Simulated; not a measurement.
# Levels of theory for the phonons of Hf (P6_3/mmc, 2 atoms in the cell)

Which level is worth its cost for the vibrations of Hf (P6_3/mmc, 2 atoms in the cell)?

Method: DFT PBEsol, scalar-relativistic, plane waves, PAW; PAW set soft_1, in the first sound run; inputs show where later runs differ.

Report form: the programs' logs are mostly left out.

### 1. Starting point

Symmetry: P6_3/mmc, No. 194, hexagonal system. The conventional cell has a = 3.197 Å, b = 3.197 Å, c = 5.058 Å, α = 90.00°, β = 90.00°, γ = 120.00°. Hf has 12 Hf at 3.13 to 3.20 Å nearest.

### 2. Relaxation

Harmonic phonons are second derivatives at a point where the forces vanish, and they are wanted at zero stress, so atoms and cell are relaxed first.

The input, input.yaml:

```yaml
crystal:
  lattice:
    - [3.1967, 0.0, 0.0]
    - [-1.59835, 2.7684234083, 0.0]
    - [0.0, 0.0, 5.0578]
  atoms:
    - { symbol: Hf, position: [0.3333333333, 0.6666666667, 0.25] }
    - { symbol: Hf, position: [0.6666666667, 0.3333333333, 0.75] }
kpoints:
  mp_grid: { grid: [15, 15, 8] }
hamiltonian:
  xc: pbesol
  pseudopotentials: { kind: paw, paw: { folder: soft_1 }, xc_functional: pbe }
scf:
  occupations: { method: gaussian, width: 0.1 }
output:
  forces: true
  stress: true
  eigenvalues: true
relax:
  adjacent_minimum: "off"
  f_tol: 0.005
  max_steps: 80
  cell: { stress_tol: 0.05 }
```

Run with:

```console
> dft run input.yaml --threads 8 --pin off --max-ram 16384MiB --backend cpu --events-out ev --progress --plain --runs-dir out
```

Elapsed: 6.7 s, on 8 threads of Arm Neoverse V2, shared host; peak memory 0.5 GiB; 48 s of CPU time.

The steps of the relaxation:

```tsv
step	energy less that of the first step (eV)	largest force component (eV/Å)	pressure (GPa)	volume (Å³)
1	0.0000	0.0000	-3.77	44.76
2	0.0202	0.0000	6.27	41.09
3	-0.0190	0.0000	-0.24	43.31
4	-0.0191	0.0000	0.01	43.21
5*	-0.0187	0.0000	0.00	43.21
```

Relaxation steps marked * repeat the geometry before them on a plane-wave basis chosen anew for their cell, so energy and pressure can jump there. Relaxation step 2 was tried and not accepted.

Forces are held to the 24 operations that the run works with; a distortion that breaks them can't arise in this run.

```tsv
conventional cell, symmetrised	before	after	change
a (Å)	3.197	3.160	-1.1 %
b (Å)	3.197	3.160	-1.1 %
c (Å)	5.058	4.996	-1.2 %
volume (Å³/atom)	22.38	21.61	-3.5 %
```

Final coordinates:

```cif
data_structure
_symmetry_space_group_name_H-M 'P 1'
_symmetry_Int_Tables_number 1
_cell_length_a 3.1602
_cell_length_b 3.1602
_cell_length_c 4.9962
_cell_angle_alpha 90.000
_cell_angle_beta 90.000
_cell_angle_gamma 120.000
_cell_volume 43.21
loop_
_atom_site_label
_atom_site_type_symbol
_atom_site_fract_x
_atom_site_fract_y
_atom_site_fract_z
_atom_site_occupancy
Hf1 Hf 0.33333 0.66667 0.25000 1
Hf2 Hf 0.66667 0.33333 0.75000 1
```

Numbers from this step:

```
pressure          : 0.003749 GPa
volume per atom   : 21.61 Å³
gap on the k-mesh : 0 eV
```

In this step the volume went from 22.38 to 21.61 Å³/atom.

### 3. Tight relaxation

Phonons need a cell at rest on their own settings, so the relaxation is repeated with tight tolerances on forces and stress on the k mesh and occupations of the first response run.

input.yaml, the sections that differ from step 2:

```yaml
crystal:
  lattice:
    - [3.1602214815, 0.0, 0.0]
    - [-1.5801107407, 2.7368320846, 0.0]
    - [0.0, 0.0, 4.9962019121]
  atoms:
    - { symbol: Hf, position: [0.3333333333, 0.6666666667, 0.25] }
    - { symbol: Hf, position: [0.6666666667, 0.3333333333, 0.75] }
scf:
  occupations: { method: methfessel_paxton, width: 0.2 }
relax:
  adjacent_minimum: "off"
  f_tol: 0.001
  max_steps: 60
  cell: { stress_tol: 0.01 }
# kpoints, hamiltonian, output: as in step 2
```

Run time: 4.7 s. Hardware: 8 threads; peak memory 0.5 GiB; 33 s of CPU time.

Little changed from the start: no atom moved by 0.005 Å and no cell edge by 0.1 %.

This step gave:

```
pressure : -0.001359 GPa
```

The forces vanish by symmetry and the pressure is -0.001 GPa, within the tolerances set. The cell now holds 21.61 Å³/atom.

### 4. Phonons at this level, cutoff 420 eV, spin none

Phonons at the base level, against which the other rungs are read.

input.yaml, the sections that differ from step 3:

```yaml
crystal:
  lattice:
    - [3.1604220838, 0.0, 0.0]
    - [-1.5802110419, 2.7370058113, 0.0]
    - [0.0, 0.0, 4.9953798896]
  atoms:
    - { symbol: Hf, position: [0.3333333333, 0.6666666667, 0.25] }
    - { symbol: Hf, position: [0.6666666667, 0.3333333333, 0.75] }
output:
  eigenvalues: true
phonons:
  method: dfpt
# kpoints, hamiltonian, scf: as in step 3
# relax: removed
```

Wall time 17 s (8 threads); peak memory 1.6 GiB.

Numbers from this step:

- sum-rule residual before enforcement: 2.70e-5 eV/Å²
- point group: 6/mmm
- highest optical mode at the zone centre (no LO-TO term): 106.0 cm⁻¹
- lowest optical zone-centre mode: 79.25 cm⁻¹

Patterns of degenerate modes are one choice out of their space. Modes at Γ:

```tsv
mode	frequency (cm⁻¹)	symmetry
1	0.0	acoustic
2	0.0	acoustic
3	0.0	acoustic
4	79.2	E2g
5	79.2	E2g
6	106.0	B1g
```

Displacements in mode 4 (79.2 cm⁻¹), the largest set to 1:
```
Hf1  0.00  1.00  0.00
Hf2  0.00 -1.00  0.00
```

Displacements in mode 6 (106.0 cm⁻¹), the largest set to 1:
```
Hf1  0.00  0.00  1.00
Hf2  0.00  0.00 -1.00
```

Acoustic zeros apart, the lowest mode solved is real, 79.2 cm⁻¹.

### 5. Relaxation at the next level, cutoff 420 eV, spin none

LDA is the simplest rung. It overbinds, so a smaller cell is to be expected. The cell is relaxed at this level first, starting from the base cell; the level goes from PBEsol, PAW; PAW set soft_1 to LDA, PAW; PAW set soft_1.

This step: DFT LDA, scalar-relativistic, plane waves, PAW; PAW set soft_1.

input.yaml, the sections that differ from step 4:

```yaml
hamiltonian:
  xc: lda
  pseudopotentials: { kind: paw, paw: { folder: soft_1 }, xc_functional: pbe }
output:
  forces: true
  stress: true
  eigenvalues: true
relax:
  adjacent_minimum: "off"
  f_tol: 0.001
  max_steps: 60
  cell: { stress_tol: 0.01 }
# crystal, kpoints, scf: as in step 4
# phonons: removed
```

Wall time 7.2 s (8 threads); peak memory 0.49 GiB.

Relaxation path:

```tsv
step	energy less that of the first step (eV)	largest force component (eV/Å)	pressure (GPa)	volume (Å³)
1	0.0000	0.0000	-4.15	43.21
2	0.0310	0.0000	7.61	39.35
3	-0.0209	0.0000	-0.30	41.76
4	-0.0210	0.0000	0.01	41.65
5	-0.0210	0.0000	0.00	41.66
6*	-0.0207	0.0000	-0.01	41.66
```

Relaxation steps marked * repeat the geometry before them on a plane-wave basis chosen anew for their cell, so energy and pressure can jump there. Relaxation step 2 was tried and not accepted.

Forces are held to the 24 operations that the run works with; a distortion that breaks them can't arise in this run.

```tsv
conventional cell, symmetrised	before	after	change
a (Å)	3.160	3.121	-1.3 %
b (Å)	3.160	3.121	-1.3 %
c (Å)	4.995	4.940	-1.1 %
volume (Å³/atom)	21.61	20.83	-3.6 %
```

Final coordinates:

```
Hf
1.0
     3.12064    0.00000    0.00000
    -1.56032    2.70256    0.00000
     0.00000    0.00000    4.93955
Hf
2
Direct
  0.33333 0.66667 0.25000
  0.66667 0.33333 0.75000
```

Numbers from this step:

```yaml
pressure: -0.005093 GPa
volume_per_atom: 20.83 Å³
```

The volume is 20.83 Å³/atom, -3.6 % against the base level.

### 6. Phonons at this level, cutoff 420 eV, spin none (run 2)

Phonons at this level's own cell.

input.yaml, the sections that differ from step 5:

```yaml
crystal:
  lattice:
    - [3.1206425976, 0.0, 0.0]
    - [-1.5603212988, 2.7025557656, 0.0]
    - [0.0, 0.0, 4.9395488482]
  atoms:
    - { symbol: Hf, position: [0.3333333333, 0.6666666667, 0.25] }
    - { symbol: Hf, position: [0.6666666667, 0.3333333333, 0.75] }
output:
  eigenvalues: true
phonons:
  method: dfpt
# kpoints, hamiltonian, scf: as in step 5
# relax: removed
```

Elapsed: 17 s, on 8 threads; peak memory 1.5 GiB; 1.9 min of CPU time.

Patterns of degenerate modes are one choice out of their space. Modes at Γ:

```tsv
mode	frequency (cm⁻¹)	symmetry
1	0.0	acoustic
2	0.0	acoustic
3	0.0	acoustic
4	72.9	E2g
5	72.9	E2g
6	113.0	B1g
```

Displacements in mode 5 (72.9 cm⁻¹), the largest set to 1:
```
Hf1  0.00 -1.00  0.00
Hf2  0.00  1.00  0.00
```

Displacements in mode 6 (113.0 cm⁻¹), the largest set to 1:
```
Hf1  0.00  0.00 -1.00
Hf2  0.00  0.00  1.00
```

The highest optical mode at the zone centre (no LO-TO term) is 113.0 cm⁻¹, +7.0 cm⁻¹ against the base run, at a volume -3.6 % from the base. Acoustic zeros apart, the lowest mode solved is real, 72.9 cm⁻¹.

### 7. Relaxation at the next level, cutoff 420 eV, spin none (run 2)

PBE is the common GGA; it tends to give cells a little large. The cell is relaxed at this level first, starting from the base cell; the level goes from PBEsol, PAW; PAW set soft_1 to PBE, PAW; PAW set soft_1.

This step: DFT PBE, scalar-relativistic, plane waves, PAW; PAW set soft_1.

The input, input.yaml:

```yaml
crystal:
  lattice:
    - [3.1604220838, 0.0, 0.0]
    - [-1.5802110419, 2.7370058113, 0.0]
    - [0.0, 0.0, 4.9953798896]
  atoms:
    - { symbol: Hf, position: [0.3333333333, 0.6666666667, 0.25] }
    - { symbol: Hf, position: [0.6666666667, 0.3333333333, 0.75] }
kpoints:
  mp_grid: { grid: [15, 15, 8] }
hamiltonian:
  xc: pbe
  pseudopotentials: { kind: paw, paw: { folder: soft_1 } }
scf:
  occupations: { method: methfessel_paxton, width: 0.2 }
output:
  forces: true
  stress: true
  eigenvalues: true
relax:
  adjacent_minimum: "off"
  f_tol: 0.001
  max_steps: 60
  cell: { stress_tol: 0.01 }
```

Run time: 7.7 s. Hardware: 8 threads; peak memory 0.5 GiB.

The steps of the relaxation:

```tsv
step	energy less that of the first step (eV)	largest force component (eV/Å)	pressure (GPa)	volume (Å³)
1	0.0000	0.0000	4.85	43.21
2	0.0337	0.0000	-6.12	48.02
3	-0.0263	0.0000	-0.36	45.21
4	-0.0265	0.0000	-0.01	45.06
5	-0.0265	0.0000	0.00	45.06
6*	-0.0272	0.0000	0.01	45.06
```

Relaxation steps marked * repeat the geometry before them on a plane-wave basis chosen anew for their cell, so energy and pressure can jump there. Relaxation step 2 was tried and not accepted.

Forces are held to the 24 operations that the run works with; a distortion that breaks them can't arise in this run.

```tsv
conventional cell, symmetrised	before	after	change
a (Å)	3.160	3.205	+1.4 %
b (Å)	3.160	3.205	+1.4 %
c (Å)	4.995	5.065	+1.4 %
volume (Å³/atom)	21.61	22.53	+4.3 %
```

Final coordinates:

```
Hf
1.0
     3.20494    0.00000    0.00000
    -1.60247    2.77556    0.00000
     0.00000    0.00000    5.06548
Hf
2
Direct
  0.33333 0.66667 0.25000
  0.66667 0.33333 0.75000
```

The volume is 22.53 Å³/atom, +4.3 % against the base level.

### 8. Phonons at this level, cutoff 420 eV, spin none (run 3)

input.yaml, the sections that differ from step 7:

```yaml
crystal:
  lattice:
    - [3.204935502, 0.0, 0.0]
    - [-1.602467751, 2.7755555622, 0.0]
    - [0.0, 0.0, 5.0654778597]
  atoms:
    - { symbol: Hf, position: [0.3333333333, 0.6666666667, 0.25] }
    - { symbol: Hf, position: [0.6666666667, 0.3333333333, 0.75] }
output:
  eigenvalues: true
phonons:
  method: dfpt
# kpoints, hamiltonian, scf: as in step 7
# relax: removed
```

It took 18 s on 8 threads; peak memory 1.6 GiB.

The highest optical mode at the zone centre (no LO-TO term) is 97.1 cm⁻¹, -8.9 cm⁻¹ against the base run, at a volume +4.3 % from the base. Acoustic zeros apart, the lowest mode solved is real, 81.6 cm⁻¹.

### 9. Relaxation at the next level, cutoff 420 eV, spin none (run 3)

PBE is the common GGA; it tends to give cells a little large. A dispersion correction is added, which pulls weakly bound parts together and so changes the cell and the soft modes. The cell is relaxed at this level first, starting from the base cell; the level goes from PBEsol, PAW; PAW set soft_1 to PBE+D3(BJ), PAW; PAW set soft_1. More than one thing changes, so a shift can't be laid on one alone.

This step: DFT PBE+D3(BJ), scalar-relativistic, plane waves, PAW; PAW set soft_1.

The input, input.yaml:

```yaml
crystal:
  lattice:
    - [3.1604220838, 0.0, 0.0]
    - [-1.5802110419, 2.7370058113, 0.0]
    - [0.0, 0.0, 4.9953798896]
  atoms:
    - { symbol: Hf, position: [0.3333333333, 0.6666666667, 0.25] }
    - { symbol: Hf, position: [0.6666666667, 0.3333333333, 0.75] }
kpoints:
  mp_grid: { grid: [15, 15, 8] }
hamiltonian:
  xc: pbe
  dispersion: d3bj
  pseudopotentials: { kind: paw, paw: { folder: soft_1 } }
scf:
  occupations: { method: methfessel_paxton, width: 0.2 }
output:
  forces: true
  stress: true
  eigenvalues: true
relax:
  adjacent_minimum: "off"
  f_tol: 0.001
  max_steps: 60
  cell: { stress_tol: 0.01 }
```

The job ended after 6.3 s (8 threads; peak memory 0.5 GiB; 45 s of CPU time).

Step by step:

```tsv
step	energy less that of the first step (eV)	largest force component (eV/Å)	pressure (GPa)	volume (Å³)
1	0.0000	0.0000	1.25	43.21
2	0.0028	0.0000	-1.82	44.41
3	-0.0017	0.0000	-0.03	43.69
4	-0.0017	0.0000	0.00	43.68
5*	-0.0018	0.0000	0.00	43.68
```

Relaxation steps marked * repeat the geometry before them on a plane-wave basis chosen anew for their cell, so energy and pressure can jump there. Relaxation step 2 was tried and not accepted.

Forces are held to the 24 operations that the run works with; a distortion that breaks them can't arise in this run.

```tsv
conventional cell, symmetrised	before	after	change
a (Å)	3.160	3.171	+0.3 %
b (Å)	3.160	3.171	+0.3 %
c (Å)	4.995	5.015	+0.4 %
volume (Å³/atom)	21.61	21.84	+1.1 %
```

Final coordinates:

```xyz
2
Lattice="3.1713 0.0000 0.0000 -1.5857 2.7464 0.0000 0.0000 0.0000 5.0153" Properties=species:S:1:pos:R:3 pbc="T T T"
Hf    0.0000    1.8310    1.2538
Hf    1.5857    0.9155    3.7615
```

The volume is 21.84 Å³/atom, +1.1 % against the base level.

### 10. Phonons at this level, cutoff 420 eV, spin none (run 4)

input.yaml, the sections that differ from step 9:

```yaml
crystal:
  lattice:
    - [3.171305404, 0.0, 0.0]
    - [-1.585652702, 2.746431043, 0.0]
    - [0.0, 0.0, 5.0153363908]
  atoms:
    - { symbol: Hf, position: [0.3333333333, 0.6666666667, 0.25] }
    - { symbol: Hf, position: [0.6666666667, 0.3333333333, 0.75] }
output:
  eigenvalues: true
phonons:
  method: dfpt
# kpoints, hamiltonian, scf: as in step 9
# relax: removed
```

Run time: 17 s. Hardware: 8 threads; peak memory 1.6 GiB.

Patterns of degenerate modes are one choice out of their space. Modes at Γ:

```tsv
mode	frequency (cm⁻¹)	symmetry
1	0.0	acoustic
2	0.0	acoustic
3	0.0	acoustic
4	81.7	E2g
5	81.7	E2g
6	109.2	B1g
```

The highest optical mode at the zone centre (no LO-TO term) is 109.2 cm⁻¹, +3.2 cm⁻¹ against the base run, at a volume +1.1 % from the base. Acoustic zeros apart, the lowest mode solved is real, 81.7 cm⁻¹.

### 11. Relaxation at the next level, cutoff 500 eV, spin none

The meta-GGA r2SCAN uses the kinetic energy density and often gives cells nearer experiment than a GGA. The cell is relaxed at this level first, starting from the base cell; the level goes from PBEsol, PAW; PAW set soft_1 to r2SCAN, PAW; PAW set soft_1, with a cutoff of 500 eV.

This step: DFT r2SCAN, scalar-relativistic, plane waves, PAW; PAW set soft_1.

The input, input.yaml:

```yaml
crystal:
  lattice:
    - [3.1604220838, 0.0, 0.0]
    - [-1.5802110419, 2.7370058113, 0.0]
    - [0.0, 0.0, 4.9953798896]
  atoms:
    - { symbol: Hf, position: [0.3333333333, 0.6666666667, 0.25] }
    - { symbol: Hf, position: [0.6666666667, 0.3333333333, 0.75] }
kpoints:
  mp_grid: { grid: [15, 15, 8] }
hamiltonian:
  xc: r2scan
  pseudopotentials: { kind: paw, paw: { folder: soft_1 } }
scf:
  occupations: { method: methfessel_paxton, width: 0.2 }
output:
  forces: true
  stress: true
  eigenvalues: true
relax:
  adjacent_minimum: "off"
  f_tol: 0.001
  max_steps: 60
  cell: { stress_tol: 0.01 }
```

Run time: 15 s. Hardware: 8 threads; peak memory 0.63 GiB.

Step by step:

```tsv
step	energy less that of the first step (eV)	largest force component (eV/Å)	pressure (GPa)	volume (Å³)
1	0.0000	0.0000	3.94	43.21
2	0.0242	0.0000	-5.31	47.10
3	-0.0175	0.0000	-0.23	44.78
4	-0.0176	0.0000	-0.01	44.69
5	-0.0176	0.0000	0.00	44.69
6*	-0.0178	0.0000	0.00	44.69
```

Relaxation steps marked * repeat the geometry before them on a plane-wave basis chosen anew for their cell, so energy and pressure can jump there. Relaxation step 2 was tried and not accepted.

Forces are held to the 24 operations that the run works with; a distortion that breaks them can't arise in this run.

```tsv
conventional cell, symmetrised	before	after	change
a (Å)	3.160	3.198	+1.2 %
b (Å)	3.160	3.198	+1.2 %
c (Å)	4.995	5.046	+1.0 %
volume (Å³/atom)	21.61	22.34	+3.4 %
```

Final coordinates:

```cif
data_structure
_symmetry_space_group_name_H-M 'P 1'
_symmetry_Int_Tables_number 1
_cell_length_a 3.1979
_cell_length_b 3.1979
_cell_length_c 5.0459
_cell_angle_alpha 90.000
_cell_angle_beta 90.000
_cell_angle_gamma 120.000
_cell_volume 44.69
loop_
_atom_site_label
_atom_site_type_symbol
_atom_site_fract_x
_atom_site_fract_y
_atom_site_fract_z
_atom_site_occupancy
Hf1 Hf 0.33333 0.66667 0.25000 1
Hf2 Hf 0.66667 0.33333 0.75000 1
```

The volume is 22.34 Å³/atom, +3.4 % against the base level.

(Part 1 of 2 ends here.)

[Logs are printed without paths, hosts, clocks, repeated set-up lines and the standing remarks that a program may print on its own settings, such as how far it seeks lower states.]

[Hosts, paths, dates, database ids (printed as entryN), source tags and the programs' standing remarks are cut or masked in the printed files.]
